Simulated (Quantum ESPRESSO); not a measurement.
# Bands by layer and vacuum level of monolayer T-CdCl2, strain -4 %, part 3 of 4

Wanted: the bands by layer, the work function or ionisation potential, and valence spectra of monolayer T-CdCl2, strain -4 %. Spin–orbit coupling is left out of the bands unless a step names it.

Quantum ESPRESSO 7.5; DFT, PBEsol, plane waves, ultrasoft GBRV pseudopotentials, scalar-relativistic.

So far, gap on the k-mesh (eV): step 2 (relaxing the atoms) 4.00.

### 5. Bands by layer

The bands are solved at chosen points on the fixed potential, and their plane-wave coefficients give each state's share by layer.

Input file bands.in:

```
&control
  calculation = 'bands'
  prefix = 'pes'
  outdir = './tmp'
  pseudo_dir = './pp'
  verbosity = 'high'
/
&system
  ibrav = 0
  nat = 3
  ntyp = 2
  ecutwfc = 40.0
  ecutrho = 200.0
  occupations = 'smearing'
  nbnd = 21
  smearing = 'fd'
  degauss = 0.00147
/
&electrons
  conv_thr = 1.8e-08
  mixing_beta = 0.3
  electron_maxstep = 120
  mixing_mode = 'local-TF'
  diago_full_acc = .true.
/
ATOMIC_SPECIES
Cl 35.4500 cl_pbesol_v1.4.uspp.F.UPF
Cd 112.4140 cd_pbesol_v1.uspp.F.UPF
CELL_PARAMETERS angstrom
 3.696000110 0.000000000 0.000000000
 -1.848000060 3.200828500 0.000000000
 0.000000000 0.000000000 17.909999720
ATOMIC_POSITIONS crystal
Cl 0.333333330 0.666666670 0.583554290
Cd 0.666666670 0.333333330 0.500000000
Cl 0.000000000 0.000000000 0.416445710
K_POINTS crystal
48
 0.33333333 0.33333333 0.00000000 1
 0.31666667 0.31666667 0.00000000 1
 0.30000000 0.30000000 0.00000000 1
 0.28333333 0.28333333 0.00000000 1
 0.26666667 0.26666667 0.00000000 1
 0.25000000 0.25000000 0.00000000 1
 ! [... 40 more points ...]
 0.36666667 0.26666667 0.00000000 1
 0.35000000 0.30000000 0.00000000 1
```

The run is started by

```
$ OMP_NUM_THREADS=1 mpirun -n 4 pw.x -nk 4 -in bands.in > bands.out
```

Output:

```text
[banner, memory and clock lines left out]
Program PWSCF v.7.5 starts

          URL

     Atomic positions and unit cell read from directory:
     ./tmp/pes.save/

     Message from routine setup:
     using ibrav=0 with symmetry is DISCOURAGED, use correct ibrav instead

     G-vector sticks info

     bravais-lattice index     =            0
     lattice parameter (alat)  =       6.9844  a.u.
     unit-cell volume          =    1429.8371 (a.u.)^3
     number of atoms/cell      =            3
     number of atomic types    =            2
     number of electrons       =        26.00
     number of Kohn-Sham states=           21
     kinetic-energy cutoff     =      40.0000  Ry
     charge density cutoff     =     200.0000  Ry
     Exchange-correlation= SLA  PW   PSX  PSC
                           (   1   4  10   8   0   0   0)

     celldm(1)=   6.984428  celldm(2)=   0.000000  celldm(3)=   0.000000
     celldm(4)=   0.000000  celldm(5)=   0.000000  celldm(6)=   0.000000

     crystal axes: (cart. coord. in units of alat)
               a(1) = (   1.000000   0.000000   0.000000 )
               a(2) = (  -0.500000   0.866025   0.000000 )
               a(3) = (   0.000000   0.000000   4.845779 )

     reciprocal axes: (cart. coord. in units 2 pi/alat)
               b(1) = (  1.000000  0.577351 -0.000000 )
               b(2) = (  0.000000  1.154701  0.000000 )
               b(3) = (  0.000000 -0.000000  0.206365 )

     PseudoPot. # 1 for Cl read from file:
     ./pp/cl_pbesol_v1.4.uspp.F.UPF
     Pseudo is Ultrasoft + core correction, Zval =  7.0
     Generated by new atomic code, or converted to UPF format
     Using radial grid of  909 points,  6 beta functions with:
                l(1) =   0
                l(2) =   0
                l(3) =   1
                l(4) =   1
                l(5) =   2
                l(6) =   2
     Q(r) pseudized with  8 coefficients,  rinner =    1.300   1.300   1.300
                                                       1.300   1.300

     PseudoPot. # 2 for Cd read from file:
     ./pp/cd_pbesol_v1.uspp.F.UPF
     Pseudo is Ultrasoft + core correction, Zval = 12.0
     Generated by new atomic code, or converted to UPF format
     Using radial grid of  889 points,  6 beta functions with:
                l(1) =   0
                l(2) =   0
                l(3) =   1
                l(4) =   1
                l(5) =   2
                l(6) =   2
     Q(r) pseudized with  6 coefficients,  rinner =    1.000   1.000   1.000
                                                       1.000   1.000

     atomic species   valence    mass     pseudopotential
     Cl                7.00    35.45000     Cl( 1.00)
     Cd               12.00   112.41400     Cd( 1.00)

     12 Sym. Ops., with inversion, found ( 6 have fractional translation)

                                    s                        frac. trans.

      isym =  1     identity

 cryst.   s( 1) = (     1          0          0      )
                  (     0          1          0      )
                  (     0          0          1      )

 cart.    s( 1) = (  1.0000000  0.0000000  0.0000000 )
                  (  0.0000000  1.0000000  0.0000000 )
                  (  0.0000000  0.0000000  1.0000000 )

      isym =  2     180 deg rotation - cart. axis [1,0,0]

 cryst.   s( 2) = (     1          0          0      )    f =( -0.3333333 )
                  (    -1         -1          0      )       (  0.3333333 )
                  (     0          0         -1      )       (  0.0000000 )

 cart.    s( 2) = (  1.0000000  0.0000000  0.0000000 )    f =( -0.5000000 )
                  (  0.0000000 -1.0000000  0.0000000 )       (  0.2886750 )
                  (  0.0000000  0.0000000 -1.0000000 )       (  0.0000000 )

      isym =  3     120 deg rotation - cryst. axis [0,0,1]

 cryst.   s( 3) = (     0          1          0      )
                  (    -1         -1          0      )
                  (     0          0          1      )

 cart.    s( 3) = ( -0.5000000 -0.8660258  0.0000000 )
                  (  0.8660250 -0.5000000  0.0000000 )
                  (  0.0000000  0.0000000  1.0000000 )

      isym =  4     120 deg rotation - cryst. axis [0,0,-1]

 cryst.   s( 4) = (    -1         -1          0      )
                  (     1          0          0      )
                  (     0          0          1      )

 cart.    s( 4) = ( -0.5000000  0.8660258  0.0000000 )
                  ( -0.8660250 -0.5000000  0.0000000 )
                  (  0.0000000  0.0000000  1.0000000 )

      isym =  5     180 deg rotation - cryst. axis [0,1,0]

 cryst.   s( 5) = (    -1         -1          0      )    f =( -0.3333333 )
                  (     0          1          0      )       (  0.3333333 )
                  (     0          0         -1      )       (  0.0000000 )

 cart.    s( 5) = ( -0.5000000 -0.8660258  0.0000000 )    f =( -0.5000000 )
                  ( -0.8660250  0.5000000  0.0000000 )       (  0.2886750 )
                  (  0.0000000  0.0000000 -1.0000000 )       (  0.0000000 )

      isym =  6     180 deg rotation - cryst. axis [1,1,0]

 cryst.   s( 6) = (     0          1          0      )    f =( -0.3333333 )
                  (     1          0          0      )       (  0.3333333 )
                  (     0          0         -1      )       (  0.0000000 )

 cart.    s( 6) = ( -0.5000000  0.8660258  0.0000000 )    f =( -0.5000000 )
                  (  0.8660250  0.5000000  0.0000000 )       (  0.2886750 )
                  (  0.0000000  0.0000000 -1.0000000 )       (  0.0000000 )

      isym =  7     inversion

 cryst.   s( 7) = (    -1          0          0      )    f =( -0.3333333 )
                  (     0         -1          0      )       (  0.3333333 )
                  (     0          0         -1      )       (  0.0000000 )

 cart.    s( 7) = ( -1.0000000 -0.0000000  0.0000000 )    f =( -0.5000000 )
                  (  0.0000000 -1.0000000  0.0000000 )       (  0.2886750 )
                  (  0.0000000  0.0000000 -1.0000000 )       (  0.0000000 )

      isym =  8     inv. 180 deg rotation - cart. axis [1,0,0]

 cryst.   s( 8) = (    -1          0          0      )
                  (     1          1          0      )
                  (     0          0          1      )

 cart.    s( 8) = ( -1.0000000 -0.0000000  0.0000000 )
                  (  0.0000000  1.0000000  0.0000000 )
                  (  0.0000000  0.0000000  1.0000000 )

      isym =  9     inv. 120 deg rotation - cryst. axis [0,0,1]

 cryst.   s( 9) = (     0         -1          0      )    f =( -0.3333333 )
                  (     1          1          0      )       (  0.3333333 )
[...]
k(   11) = (   0.1666667   0.2886753   0.0000000), wk =   0.0416667
        k(   12) = (   0.1500000   0.2598077   0.0000000), wk =   0.0416667
        k(   13) = (   0.1333333   0.2309402   0.0000000), wk =   0.0416667
        k(   14) = (   0.1166667   0.2020727   0.0000000), wk =   0.0416667
        k(   15) = (   0.1000000   0.1732052   0.0000000), wk =   0.0416667
        k(   16) = (   0.0833333   0.1443376   0.0000000), wk =   0.0416667
[...]
cryst. coord.
[...]
k(   41) = (   0.4666667   0.0666667   0.0000000), wk =   0.0416667
        k(   42) = (   0.4500000   0.1000000   0.0000000), wk =   0.0416667
        k(   43) = (   0.4333333   0.1333333   0.0000000), wk =   0.0416667
        k(   44) = (   0.4166667   0.1666667   0.0000000), wk =   0.0416667
        k(   45) = (   0.4000000   0.2000000   0.0000000), wk =   0.0416667
        k(   46) = (   0.3833333   0.2333333   0.0000000), wk =   0.0416667
        k(   47) = (   0.3666667   0.2666667   0.0000000), wk =   0.0416667
        k(   48) = (   0.3500000   0.3000000   0.0000000), wk =   0.0416667

     Dense  grid:    68349 G-vectors     FFT dimensions: (  36,  36, 160)

     Smooth grid:    48815 G-vectors     FFT dimensions: (  30,  30, 144)

     Dynamical RAM for                 wfc:       1.96 MB

     Dynamical RAM for     wfc (w. buffer):       1.96 MB

     Dynamical RAM for           str. fact:       2.09 MB

     Dynamical RAM for           local pot:       0.00 MB

     Dynamical RAM for          nlocal pot:       5.03 MB

     Dynamical RAM for                qrad:       2.27 MB

     Dynamical RAM for          rho,v,vnew:       7.87 MB

     Dynamical RAM for           G-vectors:       4.28 MB

     Dynamical RAM for          h,s,v(r/c):       0.08 MB

     Dynamical RAM for          <psi|beta>:       0.02 MB

     Dynamical RAM for                 psi:       3.91 MB

     Dynamical RAM for                hpsi:       3.91 MB

     Dynamical RAM for                spsi:       3.91 MB

     Dynamical RAM for      wfcinit/wfcrot:       3.92 MB

     Dynamical RAM for           addusdens:      49.80 MB

     Check: negative core charge=   -0.000001

     The potential is recalculated from file :
     ./tmp/pes.save/charge-density

     negative rho (up, down):  4.897E-02 0.000E+00
     Starting wfcs are   17 randomized atomic wfcs +    4 random wfcs

     Band Structure Calculation
     Davidson diagonalization with overlap

     Computing kpt #:     1  of    12 on this pool

     Computing kpt #:     2  of    12 on this pool

     Computing kpt #:     3  of    12 on this pool

     Computing kpt #:     4  of    12 on this pool

     Computing kpt #:     5  of    12 on this pool

     Computing kpt #:     6  of    12 on this pool

     Computing kpt #:     7  of    12 on this pool

     Computing kpt #:     8  of    12 on this pool

     Computing kpt #:     9  of    12 on this pool

     Computing kpt #:    10  of    12 on this pool

     Computing kpt #:    11  of    12 on this pool

     Computing kpt #:    12  of    12 on this pool

     ethr =  6.92E-11,  avg # of iterations = 60.1

     End of band structure calculation

          k = 0.3333 0.5774 0.0000 (  6105 PWs)   bands (ev):

   -17.2022 -17.2022 -10.2974 -10.2974 -10.1029 -10.1029 -10.0462  -7.4404
    -6.2887  -6.2887  -6.1012  -4.4875  -4.4875   1.3578   4.0857   4.0857
     6.0360   6.3822   6.7206   6.7206   7.1248

          k = 0.3167 0.5485 0.0000 (  6117 PWs)   bands (ev):

   -17.2057 -17.2020 -10.3157 -10.2866 -10.1122 -10.0968 -10.0387  -7.4409
    -6.3231  -6.2981  -6.0344  -4.5297  -4.4430   1.3521   4.0250   4.1404
     6.0094   6.3562   6.6521   6.7306   7.1669

          k = 0.3000 0.5196 0.0000 (  6119 PWs)   bands (ev):

   -17.2156 -17.2028 -10.3389 -10.2830 -10.1162 -10.1002 -10.0226  -7.4416
    -6.3892  -6.2814  -5.9132  -4.5699  -4.3977   1.3390   3.9789   4.1692
     5.9392   6.2740   6.5516   6.7087   7.2042

          k = 0.2833 0.4907 0.0000 (  6123 PWs)   bands (ev):

   -17.2323 -17.2048 -10.3626 -10.2856 -10.1174 -10.1076 -10.0071  -7.4409
    -6.4367  -6.2419  -5.7833  -4.6047  -4.3568   1.3244   3.9411   4.1808
     5.8448   6.1240   6.4358   6.6801   7.1303

          k = 0.2667 0.4619 0.0000 (  6125 PWs)   bands (ev):

   -17.2564 -17.2081 -10.3841 -10.2925 -10.1188 -10.1173  -9.9966  -7.4371
    -6.4540  -6.1841  -5.6536  -4.6303  -4.3243   1.3122   3.9059   4.1835
     5.7434   5.9179   6.2944   6.6192   6.9307

          k = 0.2500 0.4330 0.0000 (  6141 PWs)   bands (ev):

   -17.2876 -17.2126 -10.4021 -10.3025 -10.1290 -10.1224  -9.9924  -7.4285
    -6.4369  -6.1133  -5.5278  -4.6428  -4.3030   1.3042   3.8691   4.1835
     5.6395   5.6835   6.1286   6.4440   6.6854

          k = 0.2333 0.4041 0.0000 (  6127 PWs)   bands (ev):

   -17.3257 -17.2184 -10.4162 -10.3150 -10.1422 -10.1285  -9.9951  -7.4137
    -6.3839  -6.0344  -5.4085  -4.6388  -4.2943   1.2999   3.8279   4.1832
     5.4427   5.5217   5.9536   6.2140   6.4586

          k = 0.2167 0.3753 0.0000 (  6111 PWs)   bands (ev):

   -17.3697 -17.2254 -10.4269 -10.3305 -10.1567 -10.1357 -10.0042  -7.3923
    -6.2957  -5.9513  -5.2978  -4.6164  -4.2984   1.2960   3.7824   4.1795
     5.2081   5.3677   5.7862   5.9920   6.2956

          k = 0.2000 0.3464 0.0000 (  6119 PWs)   bands (ev):

[...]
4.9856   5.1674   5.6366   5.7948   6.2246

          k = 0.1833 0.3175 0.0000 (  6127 PWs)   bands (ev):

[...]
4.7785   4.9341   5.5199   5.6256   6.2402

          k = 0.1667 0.2887 0.0000 (  6119 PWs)   bands (ev):

[...]
4.5908   4.6899   5.4528   5.4824   6.3199

          k = 0.1500 0.2598 0.0000 (  6117 PWs)   bands (ev):

[...]
4.4303   4.4568   5.3608   5.4369   6.4415

          k = 0.1333 0.2309 0.0000 (  6107 PWs)   bands (ev):

[...]
4.2518   4.3126   5.2581   5.4576   6.4631

          k = 0.1167 0.2021 0.0000 (  6087 PWs)   bands (ev):

[...]
4.0798   4.2621   5.1756   5.4931   6.2801

          k = 0.1000 0.1732 0.0000 (  6081 PWs)   bands (ev):

[...]
3.9362   4.2873   5.1214   5.5242   6.1014

          k = 0.0833 0.1443 0.0000 (  6075 PWs)   bands (ev):

[...]
3.8166   4.3539   5.1114   5.5405   5.9383

[...]
k = 0.4667 0.3464 0.0000 (  6113 PWs)   bands (ev):

[...]
5.0894   5.6532   6.5195   6.6199   7.0227

          k = 0.4500 0.3753 0.0000 (  6125 PWs)   bands (ev):

[...]
5.1716   5.5882   6.5328   6.6356   7.0753

          k = 0.4333 0.4041 0.0000 (  6131 PWs)   bands (ev):

[...]
5.2859   5.6174   6.5458   6.6486   7.1289

          k = 0.4167 0.4330 0.0000 (  6141 PWs)   bands (ev):

[...]
5.4297   5.7320   6.5563   6.6561   7.1992

          k = 0.4000 0.4619 0.0000 (  6125 PWs)   bands (ev):

   -17.2302 -17.2100 -10.3793 -10.3430 -10.1584 -10.0207  -9.9749  -7.4514
    -6.6984  -5.9993  -5.7505  -4.5127  -4.3513   1.1989   3.5450   4.5668
     5.5951   5.8952   6.5669   6.6571   7.2789

          k = 0.3833 0.4907 0.0000 (  6129 PWs)   bands (ev):

   -17.2193 -17.2074 -10.3576 -10.3145 -10.1490 -10.0451  -9.9998  -7.4470
    -6.5921  -6.1029  -5.8342  -4.5445  -4.3769   1.2719   3.7238   4.4082
     5.7653   6.0764   6.5875   6.6545   7.3374

          k = 0.3667 0.5196 0.0000 (  6123 PWs)   bands (ev):

   -17.2101 -17.2051 -10.3353 -10.2948 -10.1360 -10.0680 -10.0223  -7.4434
    -6.4785  -6.1889  -5.9365  -4.5464  -4.4090   1.3224   3.8774   4.2739
     5.9122   6.2418   6.6322   6.6583   7.3044

          k = 0.3500 0.5485 0.0000 (  6105 PWs)   bands (ev):

   -17.2040 -17.2033 -10.3144 -10.2890 -10.1190 -10.0878 -10.0392  -7.4412
    -6.3652  -6.2520  -6.0410  -4.5246  -4.4465   1.3499   3.9988   4.1670
     6.0059   6.3500   6.6834   6.6982   7.1880

     XML data file, pseudopotentials, collected wavefunctions

                                        0.00s GPU  (     760 calls)
```

The job ended after 38 s (4 MPI ranks of Intel Xeon at 2.70GHz, shared host).

A(k,E), total over k along the path and E. Zero: valence-band maximum.

Ten even steps from '0' (0.02 eV⁻¹) to '9' (4.24 eV⁻¹), each cell a mean:
```
233333331000000002332100123332
000000002310001231001233210000
000000000023333100000000000000
000000000000000000000000000000
000000000000000000000000000000
000000000000000000000000000000
000000000000000000000000000000
000000000000000000000000000000
000000000000000000000000000000
000000000000000000000000000000
001111113467776433333344321100
766666775557776654444444456677
001123448985557987532100000000
013332573100000134356666664210
764455300000000001321111124567
454320000000000000023200012344
111111233333333333211244432111
333332110000000000123333333333
000000000000000000000000000000
000000000000000000000000000000
000000000000000000000000000000
111100000000000000011233322111
```
Columns: k along the path (Å⁻¹) from 0 to 2.68; rows upwards: E (eV) from -5.86 to 5.33.

A(k,E), top over k along the path and E. Zero: valence-band maximum.

Ten even steps from '0' (0.00 eV⁻¹) to '9' (1.39 eV⁻¹), each cell a mean:
```
222222220000000001221100012222
000000001200000110000122210000
000000000012221000000000000000
000000000000000000000000000000
000000000000000000000000000000
000000000000000000000000000000
000000000000000000000000000000
000000000000000000000000000000
000000000000000000000000000000
000000000000000000000000000000
001111113468887444444444421100
766666776567876754444433466677
001123448985457987532110000000
013432463100000134356666664210
764455300000000001321111124567
444420000000000000023200012344
111111122222222222211234432111
222221100000000000112223222222
000000000000000000000000000000
000000000000000000000000000000
000000000000000000000000000000
000000000000000000000000000000
```
Columns: k along the path (Å⁻¹) from 0 to 2.68; rows upwards: E (eV) from -5.86 to 5.33.

(Part 3 of 4 ends here.)

[Logs are printed without paths, hosts, clocks, repeated set-up lines and the standing remarks that a program may print on its own settings, such as how far it seeks lower states.]

[Hosts, paths, dates, database ids (printed as entryN), source tags and the programs' standing remarks are cut or masked in the printed files.]

[Maps of the electrostatic potential energy from the unnamed code leave out the sawtooth potential of an applied field or a dipole correction, so their vacuum need not be flat; work functions include it.]
